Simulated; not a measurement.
# Charge state −1 of O_i (8-fold void) in Al2O3 (R-3c)

How does the lattice of Al2O3 (R-3c) respond to O_i (8-fold void) at charge −1, and which states lie at the filling edge? The model is a cell of 80 host atoms with 1 O put in.

Main program and level: unnamed code; plane-wave PAW DFT, LDA; relaxation and single points of a defect supercell at fixed charge in a uniform background.

## Step 1: Set-up

The cell holds 81 atoms: 32 Al and 49 O. Its edges and angles: a = 10.183 Å, b = 10.183 Å, c = 10.183 Å, α = 55.3°, β = 55.3°, γ = 55.3°. It derives from Al2O3 (space group R-3c). Nearest the centre at fractional (0.495, 0.496, 0.009): O81 at 0.00 Å, Al63 at 1.91 Å, Al12 at 1.91 Å, O47 at 1.91 Å, O10 at 1.91 Å, O59 at 1.97 Å, O28 at 1.97 Å, O75 at 2.02 Å. The cell carries charge −1.

Structure file:

```xyz
81
Lattice="4.7292 2.7304 8.5945 -4.7292 2.7304 8.5945 0.0000 -5.4609 8.5945" Properties=species:S:1:pos:R:3 pbc="T T T"
Al    0.0000    0.0000    8.3536
Al    0.0000    0.0000   10.9842
Al    0.0000    0.0000    1.9077
Al    0.0000    0.0000    4.5382
O     0.9181   -1.3652    5.3716
O     1.6414    0.1125    7.5202
O    -1.6414   -0.1125    5.3716
O     0.7232    1.4777    5.3716
O    -0.7232   -1.4777    7.5202
O    -0.9181    1.3652    7.5202
Al    0.0000   -2.7304   12.6508
Al    0.0000   -2.7304   15.2814
Al    0.0000   -2.7304    6.2049
Al    0.0000   -2.7304    8.8355
O     0.9181   -4.0956    9.6689
O     1.6414   -2.6179   11.8175
O    -1.6414   -2.8430    9.6689
O     0.7232   -1.2527    9.6689
O    -0.7232   -4.2082   11.8175
O    -0.9181   -1.3652   11.8175
Al   -2.3646    1.3652   12.6508
Al   -2.3646    1.3652   15.2814
Al   -2.3646    1.3652    6.2049
Al   -2.3646    1.3652    8.8355
O    -1.4465    0.0000    9.6689
O    -0.7232    1.4777   11.8175
O    -4.0060    1.2527    9.6689
O    -1.6414    2.8430    9.6689
O    -3.0879   -0.1125   11.8175
O    -3.2828    2.7304   11.8175
Al   -2.3646   -1.3652   16.9481
Al   -2.3646   -1.3652   19.5787
Al   -2.3646   -1.3652   10.5022
Al   -2.3646   -1.3652   13.1328
O    -1.4465   -2.7304   13.9661
O    -0.7232   -1.2527   16.1148
O    -4.0060   -1.4777   13.9661
O    -1.6414    0.1125   13.9661
O    -3.0879   -2.8430   16.1148
O    -3.2828    0.0000   16.1148
Al    2.3646    1.3652   12.6508
Al    2.3646    1.3652   15.2814
Al    2.3646    1.3652    6.2049
Al    2.3646    1.3652    8.8355
O     3.2828    0.0000    9.6689
O     4.0060    1.4777   11.8175
O     0.7232    1.2527    9.6689
O     3.0879    2.8430    9.6689
O     1.6414   -0.1125   11.8175
O     1.4465    2.7304   11.8175
Al    2.3646   -1.3652   16.9481
Al    2.3646   -1.3652   19.5787
Al    2.3646   -1.3652   10.5022
Al    2.3646   -1.3652   13.1328
O     3.2828   -2.7304   13.9661
O     4.0060   -1.2527   16.1148
O     0.7232   -1.4777   13.9661
O     3.0879    0.1125   13.9661
O     1.6414   -2.8430   16.1148
O     1.4465    0.0000   16.1148
Al    0.0000    2.7304   16.9481
Al    0.0000    2.7304   19.5787
Al    0.0000    2.7304   10.5022
Al    0.0000    2.7304   13.1328
O     0.9181    1.3652   13.9661
O     1.6414    2.8430   16.1148
O    -1.6414    2.6179   13.9661
O     0.7232    4.2082   13.9661
O    -0.7232    1.2527   16.1148
O    -0.9181    4.0956   16.1148
Al    0.0000    0.0000   21.2454
Al    0.0000    0.0000   23.8760
Al    0.0000    0.0000   14.7995
Al    0.0000    0.0000   17.4301
O     0.9181   -1.3652   18.2634
O     1.6414    0.1125   20.4120
O    -1.6414   -0.1125   18.2634
O     0.7232    1.4777   18.2634
O    -0.7232   -1.4777   20.4120
O    -0.9181    1.3652   20.4120
O    -0.0051    2.6548    8.5946
```

The host's dielectric constants go in as inputs: (3.25, 3.25, 3.21) for the electrons alone, (9.37, 9.37, 11.31) with the ions, computed on the host (DFPT, LDA).

The cell's shortest repeat is 9.5 Å.

The run is spin-polarised, with the moment locked to 1 μB.

## Step 2: Relaxing the atoms, LDA

Each atom starts 0.03 Å or so off its site in a random direction. Forces are taken at one point at (¼, ¼, ¼). The cell holds 1 electron more than the neutral one, with a uniform background that keeps it neutral on the whole. The electron count is odd, so at least one spin is unpaired; this run locks the moment at 1 μB.

qm1_M1.relax/input.yaml

```yaml
crystal:
  lattice:
    - [2.36462082, 1.36521447, 4.29727071]
    - [-2.36462082, 1.36521447, 4.29727071]
    - [0.0, -2.73042893, 4.29727071]
  atoms:
    - { symbol: Al, position: [0.6479746, 0.6479746, 0.6479746] }
    - { symbol: Al, position: [0.8520254, 0.8520254, 0.8520254] }
    - { symbol: Al, position: [0.1479746, 0.1479746, 0.1479746] }
    - { symbol: Al, position: [0.3520254, 0.3520254, 0.3520254] }
    - { symbol: O, position: [0.44414136, 0.05585864, 0.75] }
    - { symbol: O, position: [0.94414136, 0.25, 0.55585864] }
    - { symbol: O, position: [0.05585864, 0.75, 0.44414136] }
    - { symbol: O, position: [0.75, 0.44414136, 0.05585864] }
    - { symbol: O, position: [0.25, 0.55585864, 0.94414136] }
    - { symbol: O, position: [0.55585864, 0.94414136, 0.25] }
  supercell: [2, 2, 2]
  defects:
    - { interstitial: { symbol: O, position: [0.494839, 0.495925, 0.009237] } }
total_charge: -1
basis:
  ecutwfc: 420
  xc_grid: 2
hamiltonian:
  xc: lda
kpoints:
  mp_grid: { grid: [1, 1, 1], shift: [0.25, 0.25, 0.25] }
magnetization:
  spin_polarized: true
  initial_magnetization: 1
  spin_locking: { lock_magnetization: hard }
scf:
  occupations: { method: fixed }
  max_iter: 80
output:
  forces: true
  charged_corrections: { epsilon: [3.25, 3.25, 3.21], static_epsilon: [9.37, 9.37, 11.31] }
relax:
  f_tol: 0.02
  max_steps: 80
  random_displacement: { amplitude: 0.03, seed: 3645 }
checkpoint:
  write: "../qm1_M1.relax.run"
  compress: false
  write_wavefunctions: true
  write_every: 100000
```

On the command line:

```
$ dft run input.yaml --threads 4 --pin off --max-ram 6594MiB --backend cpu --events-out ev --progress --plain --runs-dir out
```

Numbers of over 12 decimals in the logs are rounded to 6 here.

The program printed:

```text
[... repeated set-up lines and file paths are left out, and long positions are rounded to six places ...]
Engine: dft, aarch64-unknown-linux-gnu
Pseudopotentials: kind: paw
Pseudopotential: Al, paw, valence charge 3, recommended cutoff 420 eV (normal), Al.paw
Pseudopotential: O, paw, valence charge 6, recommended cutoff 420 eV (normal), O.paw
Functional definition: SPW92
  exchange = slater_x
  correlation = pw_c
Crystal: 81 atoms, lattice volume = 665.881 Å³
Basis set: ecut = 420 eV, 12965 PW (Γ), exchange–correlation on 144×144×144 points (8 copies of the dense FFT grid, shifted against one another)
Bands: 277, of which v1, the nominal top of the filled ones, is band 196 counted from 1 (195 counted from 0)
Symmetry: 1 space group operations
k-points: 1
Non-local potential: Al, projectors of the file, l = 0: 2, l = 1: 2, l = 2: 1
Non-local potential: O, projectors of the file, l = 0: 2, l = 1: 2, l = 2: 1
PAW form: soft (Blöchl's): semilocal exchange-correlation on the pseudo side does not see the compensation charge
PAW frozen core: Al, regenerated for the run's functional, and the local potential with it (the file was generated under x = pbe(κ = 0.804, μ = 0.219515), c = pbe(β = 0.066725))
PAW frozen core: O, regenerated for the run's functional, and the local potential with it (the file was generated under x = pbe(κ = 0.804, μ = 0.219515), c = pbe(β = 0.066725))
PAW one-centre angular grid: Al, 110 points (default); XC on 64 Gauss nodes
PAW one-centre angular grid: O, 110 points (default); XC on 64 Gauss nodes
Initial density: superposition of atomic densities (chi_scale 0.1, normalization cell, long waves kept (reshape's long-wave potential 0.17 eV rms))
Starting moments: Σ|m| = 1 μB on 81 of 81 sites
Initial wavefunctions: pseudopotential atomic-orbital guess
Functional: x = slater, c = lda
SCF iter   1: F=—  HF=-43759.976980 eV  |F-HF|=—  |Δ(HF+E_count)|=         —  Δρ=6.05e-2 (↑6.05e-2 ↓6.04e-2)  dr2=8.75e1  dr2_m=9.09e-1  M=1.000 μB ∫|m|=1.032 μB  β_m=0.30  ethr=3.10e-3  ⟨swp⟩=5.0  Hψ=1668  notcnv=0  defer=158
preconditioner: auto → Resta (q_TF=auto, 2.497 Å⁻¹)  ε∞=3.3  [insulator: Δε(μ)=0.115 eV  Ē_g=18.573 eV  n_scr=174 (ndim 8)  ℏωp=28.5 eV  f_vac=0.000  ε∞_Penn≈3.3]
spin=Collinear: Resta preconditioning applied to the charge; magnetization (m = ρ↑ − ρ↓) channel mixes plain (no charge-response kernel on spin).
SCF iter   2: F=—  HF=-43738.166556 eV  |F-HF|=—  |Δ(HF+E_count)|=    2.18e1  Δρ=3.08e-2 (↑3.03e-2 ↓3.08e-2)  dr2=2.17e1  dr2_m=4.63e-1  M=1.000 μB ∫|m|=1.030 μB  β_m=0.44  ethr=3.10e-3  ⟨swp⟩=2.0  Hψ=933  notcnv=0  defer=158
SCF iter   3: F=—  HF=-43731.521411 eV  |F-HF|=—  |Δ(HF+E_count)|=    6.65e0  Δρ=1.32e-2 (↑1.26e-2 ↓1.32e-2)  dr2=1.93e0  dr2_m=8.22e-2  M=1.000 μB ∫|m|=1.057 μB  β_m=0.69  ethr=3.10e-3  ⟨swp⟩=2.0  Hψ=832  notcnv=0  defer=159
SCF iter   4: F=—  HF=-43730.900787 eV  |F-HF|=—  |Δ(HF+E_count)|=   6.21e-1  Δρ=2.42e-3 (↑1.59e-3 ↓2.42e-3)  dr2=5.03e-2  dr2_m=6.49e-3  M=1.000 μB ∫|m|=1.084 μB  β_m=0.61  ethr=4.94e-4  ⟨swp⟩=2.0  Hψ=727  notcnv=0  defer=159
SCF iter   5: F=—  HF=-43730.892686 eV  |F-HF|=—  |Δ(HF+E_count)|=   8.10e-3  Δρ=7.87e-4 (↑4.81e-4 ↓7.87e-4)  dr2=4.84e-3  dr2_m=5.27e-4  M=1.000 μB ∫|m|=1.072 μB  β_m=0.66  ethr=1.29e-5  ⟨swp⟩=3.0  Hψ=707  notcnv=0  defer=159
SCF iter   6: F=—  HF=-43730.893133 eV  |F-HF|=—  |Δ(HF+E_count)|=   4.46e-4  Δρ=5.77e-4 (↑2.11e-4 ↓5.77e-4)  dr2=1.49e-3  dr2_m=4.02e-4  M=1.000 μB ∫|m|=1.072 μB  β_m=0.67  ethr=1.24e-6  ⟨swp⟩=2.0  Hψ=876  notcnv=0  defer=159
SCF iter   7: F=—  HF=-43730.893154 eV  |F-HF|=—  |Δ(HF+E_count)|=   2.10e-5  Δρ=2.01e-4 (↑1.28e-4 ↓2.01e-4)  dr2=3.55e-4  dr2_m=3.80e-5  M=1.000 μB ∫|m|=1.072 μB  β_m=0.61  ethr=3.81e-7  ⟨swp⟩=2.0  Hψ=706  notcnv=0  defer=159
SCF iter   8: F=—  HF=-43730.893122 eV  |F-HF|=—  |Δ(HF+E_count)|=   3.14e-5  Δρ=4.68e-5 (↑3.04e-5 ↓4.68e-5)  dr2=2.53e-5  dr2_m=1.85e-6  M=1.000 μB ∫|m|=1.072 μB  β_m=0.78  ethr=9.08e-8  ⟨swp⟩=2.0  Hψ=698  notcnv=0  defer=159
SCF iter   9: F=-43730.893121 eV  HF=-43730.893124 eV  |F-HF|=3.22e-6  |Δ(HF+E_count)|=   1.70e-6  Δρ=1.78e-5 (↑1.42e-5 ↓1.78e-5)  dr2=4.45e-6  dr2_m=1.65e-7  M=1.000 μB ∫|m|=1.072 μB  ethr=2.56e-9  ⟨swp⟩=4.0  Hψ=1325  notcnv=0
SCF 1 converged in 9 iterations: F = -43730.893121 eV  dr2 = 4.45e-6
  greatest PAW one-centre occupation: 0.899 electrons in one spin orbital (limit 2), on the O atom at site 80 (counted from 0), in its partial waves of l = 0
relax step   1: F+E_penalty+E_count = -43730.89312079 eV  Δ(F+E_penalty+E_count) = +0.000e0 eV  max|allowed force component| = 6.083e0 eV/Å  Δτ_max = 0.0000 Å  (9 SCF iters, dr2 threshold 1.00e-5 eV, accepted)
[... the SCF cycles and remarks between the steps are left out from here to the last step ...]
relax step   2: F+E_penalty+E_count = -43734.74023296 eV  Δ(F+E_penalty+E_count) = -3.847e0 eV  max|allowed force component| = 2.222e0 eV/Å  Δτ_max = 0.1658 Å  (6 SCF iters, dr2 threshold 1.00e-4 eV, accepted)
relax step   3: F+E_penalty+E_count = -43735.54866857 eV  Δ(F+E_penalty+E_count) = -8.084e-1 eV  max|allowed force component| = 1.334e0 eV/Å  Δτ_max = 0.1648 Å  (7 SCF iters, dr2 threshold 1.00e-4 eV, accepted)
relax step   4: F+E_penalty+E_count = -43735.74331058 eV  Δ(F+E_penalty+E_count) = -1.946e-1 eV  max|allowed force component| = 4.034e-1 eV/Å  Δτ_max = 0.0888 Å  (6 SCF iters, dr2 threshold 1.00e-4 eV, accepted)
relax step   5: F+E_penalty+E_count = -43735.13374612 eV  Δ(F+E_penalty+E_count) = +6.096e-1 eV  max|allowed force component| = 1.490e0 eV/Å  Δτ_max = 0.2000 Å  (7 SCF iters, dr2 threshold 1.49e-5 eV, rejected (line search))
relax step   6: F+E_penalty+E_count = -43735.79849799 eV  Δ(F+E_penalty+E_count) = -5.519e-2 eV  max|allowed force component| = 5.797e-2 eV/Å  Δτ_max = 0.0332 Å  (9 SCF iters, accepted)
relax step   7: F+E_penalty+E_count = -43735.79940645 eV  Δ(F+E_penalty+E_count) = -9.085e-4 eV  max|allowed force component| = 2.610e-2 eV/Å  Δτ_max = 0.0047 Å  (6 SCF iters, accepted)
SCF iter   1: F=—  HF=-43735.799111 eV  |F-HF|=—  |Δ(HF+E_count)|=         —  Δρ=1.06e-4 (↑5.88e-5 ↓1.06e-4)  dr2=6.19e-5  dr2_m=1.90e-5  M=1.000 μB ∫|m|=1.079 μB  β_m=0.30  ethr=1.78e-7  ⟨swp⟩=4.0  Hψ=1080  notcnv=0  defer=159
SCF iter   2: F=—  HF=-43735.799609 eV  |F-HF|=—  |Δ(HF+E_count)|=   4.98e-4  Δρ=7.22e-5 (↑4.10e-5 ↓7.22e-5)  dr2=2.82e-5  dr2_m=9.34e-6  M=1.000 μB ∫|m|=1.079 μB  β_m=0.61  ethr=1.58e-8  ⟨swp⟩=2.0  Hψ=572  notcnv=0  defer=149
SCF iter   3: F=—  HF=-43735.799604 eV  |F-HF|=—  |Δ(HF+E_count)|=   4.49e-6  Δρ=1.20e-5 (↑6.98e-6 ↓1.20e-5)  dr2=1.05e-6  dr2_m=2.00e-7  M=1.000 μB ∫|m|=1.079 μB  β_m=0.59  ethr=7.22e-9  ⟨swp⟩=2.0  Hψ=736  notcnv=0  defer=149
SCF iter   4: F=—  HF=-43735.799604 eV  |F-HF|=—  |Δ(HF+E_count)|=   1.56e-7  Δρ=3.11e-6 (↑2.62e-6 ↓3.11e-6)  dr2=1.08e-7  dr2_m=8.61e-9  M=1.000 μB ∫|m|=1.079 μB  β_m=0.71  ethr=2.69e-10  ⟨swp⟩=2.0  Hψ=737  notcnv=0  defer=149
SCF iter   5: F=-43735.799604 eV  HF=-43735.799604 eV  |F-HF|=1.08e-8  |Δ(HF+E_count)|=   2.18e-8  Δρ=1.17e-6 (↑7.00e-7 ↓1.17e-6)  dr2=1.49e-8  dr2_m=1.23e-9  M=1.000 μB ∫|m|=1.079 μB  ethr=2.56e-11  ⟨swp⟩=3.0  Hψ=1282  notcnv=0
SCF 8 converged in 5 iterations: F = -43735.799604 eV  dr2 = 1.49e-8
relax step   8: F+E_penalty+E_count = -43735.79960421 eV  Δ(F+E_penalty+E_count) = -1.978e-4 eV  max|allowed force component| = 1.808e-2 eV/Å  Δτ_max = 0.0014 Å  (5 SCF iters, accepted)
NSCF: frozen V_eff on 1 k-points
the band table was solved once a step of the walk had ended and its energy, with any forces and stress, was formed, with the checks that follow a solve (2772 applications of the Hamiltonian). They found nothing against the state; [...]
SCF converged after 5 iterations
Magnetization: 1.0000 μB (196.0000 up, 195.0000 down)
Absolute magnetization: 1.0805 μB (∫|ρ↑−ρ↓|, with the PAW one-centre terms)
Spin contamination: 0.0020 ħ² per cell (⟨S²⟩ above its minimum at these occupations)
Per-site moments (μB) at R_I (Å): [(-0.000428288, 0.759634), (-6.141812727786774e-5, 0.753897), (-1.64668769348515e-5, 0.757264), [... 78 left out ...]
Free energy (F): -43735.799604 eV
Harris-Foulkes:  -43735.799604 eV  (|F-HF|=1.08e-8)
Internal energy: -43735.799604 eV  (E = F + TS)
E sigma→0 (E₀):  -43735.799604 eV
Fermi energy:    10.107816 (↑ 9.729417, ↓ 10.107816) eV
--- Per-component energies (eV) ---
  E_band       = 577.141729
  E_kinetic    = 9654.959769
  E_local      = -15888.843385  (includes V_loc(G=0)·N_el)
  E_nonlocal   = 2772.070025
  E_hartree    = 5839.878111
  E_xc         = -4928.358733
  E_vxc        = -5658.897785  (∫ρ·V_xc dr)
  E_paw        = -21440.473724  (= ΣΔE_a)
  E_vpaw       = -1982.029587  (= ΣTr[D̂ρ^β])
  E_aug_tail   = 0.127072  (compensation charges beyond the density's cutoff)
  E_ewald      = -19751.690822
  E_core_change = 6.532082  (= ΣΔE_core)
  E_smearing   = -0.000000  (= −TS)
  E_closure    = -0.000000  (closes the sum)
  E_deformation_potential = -19.262495  (in the stress; not in F)
  Σ components = -43735.799604   (vs F -43735.799604, Δ=0.00e0)
--- Forces (eV/Å), atoms counted from 1 ---
  atom   1  Al    -0.00109188    -0.00089777    -0.00230716
  atom   2  Al     0.00012092    -0.00655731    -0.00351283
  [... 7 atoms left out ...]
  atom  10  O      0.00208254    -0.00072663    -0.00173592
  [... 1 atom left out ...]
  atom  12  Al    -0.00095751    -0.00469953     0.00049512
  [... 15 atoms left out ...]
  atom  28  O      0.00159573    -0.00087523    -0.00290440
  [... 7 atoms left out ...]
  atom  36  O     -0.00487058    -0.00121058    -0.00398978
  [... 10 atoms left out ...]
  atom  47  O      0.00059967     0.00736010    -0.00769727
  [... 11 atoms left out ...]
  atom  59  O     -0.00500632    -0.00762744     0.00221133
  [... 3 atoms left out ...]
  atom  63  Al    -0.00301936    -0.01260211     0.00751507
  [... 11 atoms left out ...]
  atom  75  O      0.00477384     0.00488681    -0.00139293
  [... 5 atoms left out ...]
  atom  81  O     -0.00165312     0.01663040     0.01807610
  max |Σ_I F_I| component: 2.93e-5 eV/Å
--- Charged-cell corrections in eV (Makov–Payne, q = -1.000 e, ε = [9.370, 9.370, 11.310]) ---
  F (periodic)     = -43735.799604  (uncorrected; the corrections below are reported, never added to it)
  E_corr1          = +0.238692  (monopole, q²α_M/2ε̄L, of the cell on which ε is isotropic)
  F Makov-Payne    = -43735.560912  (F + E_corr1; no measured alignment; for a localised charge, not one spread in a band: unchecked)
  no potential alignment in this run, which stands beside a crystal: run the host's input off dft write-host-input, and read the two finished runs by dft place-levels (neither reads a slab, a wire or a sheet, whose cell leaves a vacuum)
--- Band table (eV) ---
  k-point 0 ↑: bands = ["-11.3947", "-10.8409", "-10.3501", "-10.3373", [... 269 left out ...] "21.0487", "21.0904", "21.1180", "21.1547"]
  k-point 0 ↓: bands = ["-11.3676", "-10.8128", "-10.3309", "-10.3183", [... 269 left out ...] "21.0537", "21.1003", "21.1235", "21.1588"]
--- Relaxed structure (8 steps of the walk, 7 accepted, 0 SCFs on fresh bases) ---
  F+E_penalty+E_count = -43735.79960421 eV   max|allowed force component| = 1.808e-2 eV/Å
  atoms:
    - { symbol: Al, position: [0.325620, 0.322142, 0.329600] }
    - { symbol: Al, position: [0.427916, 0.424216, 0.431516] }
    [... 7 atoms left out ...]
    - { symbol: O, position: [0.259289, 0.467175, 0.142673] }
    [... 1 atom left out ...]
    - { symbol: Al, position: [0.436337, 0.430024, 0.926376] }
    [... 15 atoms left out ...]
    - { symbol: O, position: [0.354585, 0.747592, 0.038554] }
    [... 7 atoms left out ...]
    - { symbol: O, position: [0.467150, 0.643223, 0.750607] }
    [... 10 atoms left out ...]
    - { symbol: O, position: [0.534855, 0.355972, 0.251205] }
    [... 11 atoms left out ...]
    - { symbol: O, position: [0.647759, 0.251593, 0.959355] }
    [... 3 atoms left out ...]
    - { symbol: Al, position: [0.563575, 0.568836, 0.073240] }
    [... 11 atoms left out ...]
    - { symbol: O, position: [0.738216, 0.532706, 0.859783] }
    [... 5 atoms left out ...]
    - { symbol: O, position: [0.498071, 0.496663, 0.003628] }
```

The job ended after 1.7 min (4 threads of Arm Neoverse V2, shared host; peak memory 2.2 GiB).

Step by step:

| step | energy less that of the first step (eV) | largest force component (eV/Å) |
| --- | --- | --- |
| 1 | 0.0000 | 6.0828 |
| 2 | -3.8471 | 2.2218 |
| 3 | -4.6555 | 1.3335 |
| 4 | -4.8502 | 0.4034 |
| 5 | -4.2406 | 1.4895 |
| 6 | -4.9054 | 0.0580 |
| 7 | -4.9063 | 0.0261 |
| 8 | -4.9065 | 0.0181 |

Relaxation step 5 was tried and not accepted.

The atoms that moved most (Å, from the sites as typed, ahead of the random displacement, the mean shift of all atoms taken out):

| atom | dx | dy | dz | length |
| --- | --- | --- | --- | --- |
| O59 | 0.231 | 0.059 | -0.143 | 0.278 |
| O47 | 0.122 | -0.193 | 0.143 | 0.270 |
| O28 | -0.218 | -0.045 | 0.132 | 0.259 |
| O36 | -0.110 | 0.184 | -0.124 | 0.248 |
| O10 | -0.066 | -0.162 | -0.054 | 0.183 |
| O75 | 0.053 | 0.139 | 0.046 | 0.156 |
| Al63 | -0.026 | -0.040 | -0.143 | 0.151 |
| Al12 | 0.029 | 0.036 | 0.123 | 0.131 |

The largest force component ends at 0.0181 eV/Å, within the tolerance of 0.02 eV/Å. The energy fell by 4.91 eV, counted from the randomly displaced start.

Neighbours of O81 at the end:

| atom | distance (Å) |
| --- | --- |
| Al12 | 1.769 |
| Al63 | 1.782 |
| O10 | 2.107 |
| O75 | 2.144 |
| O47 | 2.215 |
| O59 | 2.220 |
| O36 | 2.232 |
| O28 | 2.233 |

(Continued in part 2 of 2.)

[Logs are printed without paths, hosts, clocks, repeated set-up lines and the standing remarks that a program may print on its own settings, such as how far it seeks lower states.]

[Hosts, paths, dates, database ids (printed as entryN), source tags and the programs' standing remarks are cut or masked in the printed files.]

[A defect's name tells the site on which it was built; relaxed atoms can leave that site.]

[For some hosts the program warned that the k-mesh of the response run may be too coarse for force constants and the static dielectric constant; such warnings are not shown here.]
